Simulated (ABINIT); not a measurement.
Two runs on MgF2 (Sellaite).

```xyz
6
Lattice="4.6250 0.0000 0.0000 0.0000 4.6250 0.0000 0.0000 0.0000 3.0520" Properties=species:S:1:pos:R:3 pbc="T T T"
Mg    0.0000    0.0000    0.0000
Mg    2.3125    2.3125    1.5260
F     1.4014    1.4014    0.0000
F     0.9111    3.7139    1.5260
F     3.2236    3.2236    0.0000
F     3.7139    0.9111    1.5260
```

The cell and positions come from the Crystallography Open Database and are kept as given unless a step says otherwise.

The first (ABINIT, G0W0 on PBE, norm-conserving files, 4×4×4 mesh, 92 bands, screening to 122.5 eV, Godby-Needs plasmon pole) moved the gap on the mesh from 7.15 eV to 11.16 eV.

**Question.** What gap does the second give (ABINIT, one-shot SEX on PBE, norm-conserving files, 4×4×4 mesh, 92 bands, screening to 122.5 eV, static)?

9.10 eV, that is −2.06 eV from the first. Screened exchange alone lacks the Coulomb hole, so its gap is no guide.

In the one-shot SEX run levels were corrected at 1 k point alone, so a gap called «on the mesh» is the least over those, and an edge elsewhere would be missed.

The 4×4×4 mesh is coarse for this cell, which bears on the long-range parts of exchange and screening.

Wall times in the study that this comes from, which may hold more runs than are used here (ABINIT, PBE, MgF2, 6 atoms, k-mesh 4×4×4, cutoff 38 Ha), all on 8 MPI ranks of AMD EPYC 7R43 (Zen 3), shared host:

| run | bands | screening cutoff | frequencies | wall time |
| --- | --- | --- | --- | --- |
| states at fixed density | 100 | – | – | 45 s |
| screening | 92 | 4.5 Ha | plasmon pole | 1.8 min |
| G0W0 self-energy | 92 | 4.5 Ha | plasmon pole | 13 s |
| one-shot SEX self-energy | 92 | 4.5 Ha | – | 6.6 s |

Each time is that of one step. Some steps read the files of earlier runs, which need not all be listed here.

[Paths, hosts, dates, memory and timing lines, banners, echoed tables and standing remarks are left out of the program output.]

[Logs are printed without paths, hosts, clocks, repeated set-up lines and the standing remarks that a program may print on its own settings, such as how far it seeks lower states.]

[Runs of the session that timed out or met a known fault of the program may be left out.]

[Hosts, paths, dates, database ids (printed as entryN), source tags and the programs' standing remarks are cut or masked in the printed files.]

[G0W0 gaps are taken among the corrected bands and points alone; a level outside them can change the order at an edge.]

[Where the unnamed code stands beside ABINIT at settings called matched, ABINIT's density can come from a denser mesh and the files from another edition; pairs whose starting gaps differed by over 0.03 eV were left out, so agreement reads better than it is.]
